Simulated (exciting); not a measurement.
# Electron–core-hole interaction in the I L₃ spectrum of AgI, part 2 of 2

How far do the exchange and direct terms reshape the I L₃ edge of AgI?

exciting sodium; X-ray absorption, core-level Bethe-Salpeter equation, exchange and statically screened direct term, Tamm-Dancoff, all-electron LAPW+lo LDA.

So far. Step 5 (Independent particles): Maxima (height): 13.4 eV (0.96) and 19.9 eV (0.96). The spectrum differs from the singlet run by 22 % r.m.s. Moving the earlier curve by +2.4 eV leaves 11 %. The highest maximum lies at 13.4 eV (0.96), against 12.0 eV (1.00). Step 6 (Exchange alone): Maxima (height): 13.4 eV (0.96) and 19.9 eV (0.96). The spectrum is that of the independent-particle run within 1 %.

### 8. Ground state with other settings

Level of this step: all-electron LAPW+lo DFT, LDA, ZORA valence, Dirac core, self-consistent field (exciting).

In this try the input is made faulty on purpose, to show what that does.

Contents of input.xml:

```
<input>
  <title>AgI</title>
  <structure speciespath="." autormt="false" epslat="1.0e-5">
    <crystal>
      <basevect>0.0000000000 5.7324841980 5.7324841980</basevect>
      <basevect>5.7324841980 0.0000000000 5.7324841980</basevect>
      <basevect>5.7324841980 5.7324841980 0.0000000000</basevect>
    </crystal>
    <species speciesfile="I.xml" rmt="2.300">
      <atom coord="0.5000000000 0.5000000000 0.5000000000"/>
    </species>
    <species speciesfile="Ag.xml" rmt="2.300">
      <atom coord="0.0000000000 0.0000000000 0.0000000000"/>
    </species>
  </structure>
  <groundstate do="fromscratch" xctype="LDA_PW" ngridk="4 4 4" rgkmax="7" gmaxvr="14" nempty="8" swidth="0.001" maxscl="3" epsengy="1e-5"/>
</input>
```

Contents of SPECIES.xml, added lines:

```
<lo l="L">  <!-- L = 0, 1, 2 -->
  <wf matchingOrder="0" trialEnergy="0.1500" searchE="false"/>
  <wf matchingOrder="1" trialEnergy="0.1500" searchE="false"/>
  <wf matchingOrder="0" trialEnergy="0.9000" searchE="false"/>
</lo>
```

Started as:

```
OMP_NUM_THREADS=1 mpirun -n 2 exciting
```

Numbers of over 12 decimals in the logs are rounded to 6 here.

The log of the run:

```text
EXCITING SODIUM started
********************************************************************************
* Ground-state run starting from atomic densities                              *
********************************************************************************
+ Starting initialization                                                      +
[... lattice and species ...]
 Spin treatment                             :    spin-unpolarised
 Number of Bravais lattice symmetries       :      48
 Number of crystal symmetries               :      48
 k-point grid                               :       4    4    4
 Total number of k-points                   :       8
 k-point set is reduced with crystal symmetries
 R^MT_min * |G+k|_max (rgkmax)              :       7.00000000
 Species with R^MT_min                      :       1 (I)
 Maximum |G+k| for APW functions            :       3.04347826
 Maximum |G| for potential and density      :      14.00000000
 G-vector grid sizes                        :      40    40    40
 Total number of G-vectors                  :   17477
 Maximum angular momentum used for
     APW functions                          :       8
     computing H and O matrix elements      :       8
     potential and density                  :       8
     inner part of muffin-tin               :       2
 Total nuclear charge                       :    -100.00000000
 Total electronic charge                    :     100.00000000
 Total core charge                          :      64.00000000
 Total valence charge                       :      36.00000000
 Number of empty states                     :       8
 Total number of valence states             :      27
 Maximum Hamiltonian size                   :     235
 Maximum number of plane-waves              :     190
 Total number of local-orbitals             :      45
 Exchange-correlation type                  :       3
     Perdew-Wang, Phys. Rev. B 45, 13244 (1992)
 Smearing scheme                            :    Gaussian
 Smearing width                             :       0.00100000
 Using multisecant Broyden potential mixing
+ Ending initialization                                                        +
********************************************************************************
* Groundstate module started                                                   *
********************************************************************************
 Output level for this task is set to normal
+ Self-consistent loop started                                                 +
 Density and potential initialised from atomic data
+ SCF iteration number :    1                                                  +
 Total energy                               :    -12418.66899465
 _______________________________________________________________
[...]
Total energy                               :    -12423.23369306
 _______________________________________________________________
 Fermi energy                               :         0.18113551
 Kinetic energy                             :     13096.03558313
 Coulomb energy                             :    -25198.91305218
 Exchange energy                            :      -310.78258880
 Correlation energy                         :        -9.57363521
 DOS at Fermi energy (states/Ha/cell)       :         0.00000000
 Electron charges :
     core                                   :        64.00000000
     core leakage                           :         0.00120672
     valence                                :        36.00000000
     interstitial                           :         4.92740759
     charge in muffin-tin spheres :
                  atom     1     I          :        49.94189281
                  atom     2    Ag          :        45.13069959
     total charge in muffin-tins            :        95.07259241
     total charge                           :       100.00000000
 Estimated fundamental gap                  :         0.01324266
        valence-band maximum at    3      0.5000  0.0000  0.0000
     conduction-band minimum at    7      0.5000  0.5000  0.0000
 RMS change in effective potential (target) :  0.653326E-01  ( 0.100000E-05)
 Absolute change in total energy   (target) :   4.56470      ( 0.100000E-04)
 Charge distance                   (target) :  0.206834E-02  ( 0.100000E-04)
+ Reached self-consistent loops maximum :    3                                 +
 Total energy                               :    -12424.35575732
 _______________________________________________________________
 Fermi energy                               :         0.17660055
 Kinetic energy                             :     13095.26624337
 Coulomb energy                             :    -25199.24389313
 Exchange energy                            :      -310.80387677
 Correlation energy                         :        -9.57423080
 DOS at Fermi energy (states/Ha/cell)       :         0.00000000
 Electron charges :
     core                                   :        64.00000000
     core leakage                           :         0.00120571
     valence                                :        36.00000000
     interstitial                           :         4.91869107
     charge in muffin-tin spheres :
                  atom     1     I          :        49.92820852
                  atom     2    Ag          :        45.15310041
     total charge in muffin-tins            :        95.08130893
     total charge                           :       100.00000000
 Estimated fundamental gap                  :         0.01278254
        valence-band maximum at    3      0.5000  0.0000  0.0000
     conduction-band minimum at    7      0.5000  0.5000  0.0000
+ Self-consistent loop stopped                                                 +
 STATE.OUT is written
********************************************************************************
* Groundstate module stopped                                                   *
********************************************************************************
 Total time spent (seconds)                 :         9.98
- CAUTION! Warnings have been written in file WARNING.OUT !                    -
| EXCITING SODIUM stopped                                                      =
```

It took 12 s on 2 MPI ranks of Intel Xeon at 2.50GHz (Skylake/Cascade Lake), shared host.

No converged result was reached; the numbers in the log don't describe the system.

The fault put into the input: the self-consistent loop is cut at three steps.

### 9. The levels of theory side by side

```tsv
level	curve passes 0.15 (eV)	highest maximum (eV)	its height
IP	1.2	13.4	0.96
RPA	1.2	13.4	0.96
singlet	-0.5	12.0	1.00
```

```tsv
E (eV)	IP	RPA	singlet
-8.0	0.02	0.02	0.03
-7.0	0.02	0.02	0.03
-6.0	0.03	0.03	0.04
-5.0	0.03	0.03	0.04
-4.0	0.04	0.04	0.05
-3.0	0.05	0.05	0.07
-2.0	0.06	0.06	0.09
-1.0	0.07	0.07	0.12
0.0	0.10	0.10	0.18
1.0	0.14	0.14	0.26
2.0	0.19	0.19	0.35
3.0	0.26	0.26	0.46
4.0	0.33	0.33	0.59
5.0	0.43	0.43	0.70
6.0	0.52	0.52	0.69
7.0	0.53	0.53	0.66
8.0	0.53	0.53	0.69
9.0	0.58	0.58	0.78
10.0	0.68	0.68	0.88
11.0	0.79	0.79	0.96
12.0	0.89	0.89	1.00
13.0	0.96	0.96	0.96
14.0	0.96	0.96	0.90
15.0	0.94	0.94	0.87
16.0	0.95	0.95	0.83
17.0	0.93	0.93	0.78
18.0	0.90	0.90	0.76
19.0	0.93	0.93	0.76
20.0	0.96	0.96	0.71
```

### 10. Outcome

```yaml
absorber_and_edge: I L₃, atom 1
surroundings: 6 Ag at 3.03 Å (octahedral, site symmetry m-3m)
first_bright_state: 0.10 eV from the Kohn–Sham onset, on this mesh
highest_maximum: 12.0 eV
cost_of_the_bse_run: 46 min on 2 MPI ranks of Intel Xeon at 2.50GHz (Skylake/Cascade Lake), shared host; the last task ran on as many threads
```

Is a core exciton bound? Undecided on this mesh: the first bright state (over 5 % of the brightest) lies at 0.10 eV from the Kohn–Sham onset and at -0.30 eV from the lowest bare transition of its own mesh. Exchange alone changes the independent-particle spectrum by 0.0 % r.m.s. A mesh of 64 points doesn't converge binding energies, and fine structure above the first lines is partly noise of the mesh. Exchange and the short-range direct term aren't converged in the kernel cutoff. The zero comes from the unshifted 4×4×4 ground-state mesh; it is exact only where the band minimum lies on that mesh. The conduction states carry no spin here, so the exchange coupling to the spinor core hole is only partly held. This core level is treated alone, with no coupling to its spin–orbit partner. The Kohn–Sham onset, 4471 eV, is no photon energy (tabulated edge of the element: 4557 eV): the scale needs a rigid shift. Bands and screening come from semilocal DFT, whose small gap overscreens. Vibrations and energy-dependent lifetimes are left out. The structure is a published determination, not relaxed.

[Banner, clock and machine lines of the logs are left out without a mark of their own.]

[Logs are printed without paths, hosts, clocks, repeated set-up lines and the standing remarks that a program may print on its own settings, such as how far it seeks lower states.]

[Hosts, paths, dates, database ids (printed as entryN), source tags and the programs' standing remarks are cut or masked in the printed files.]
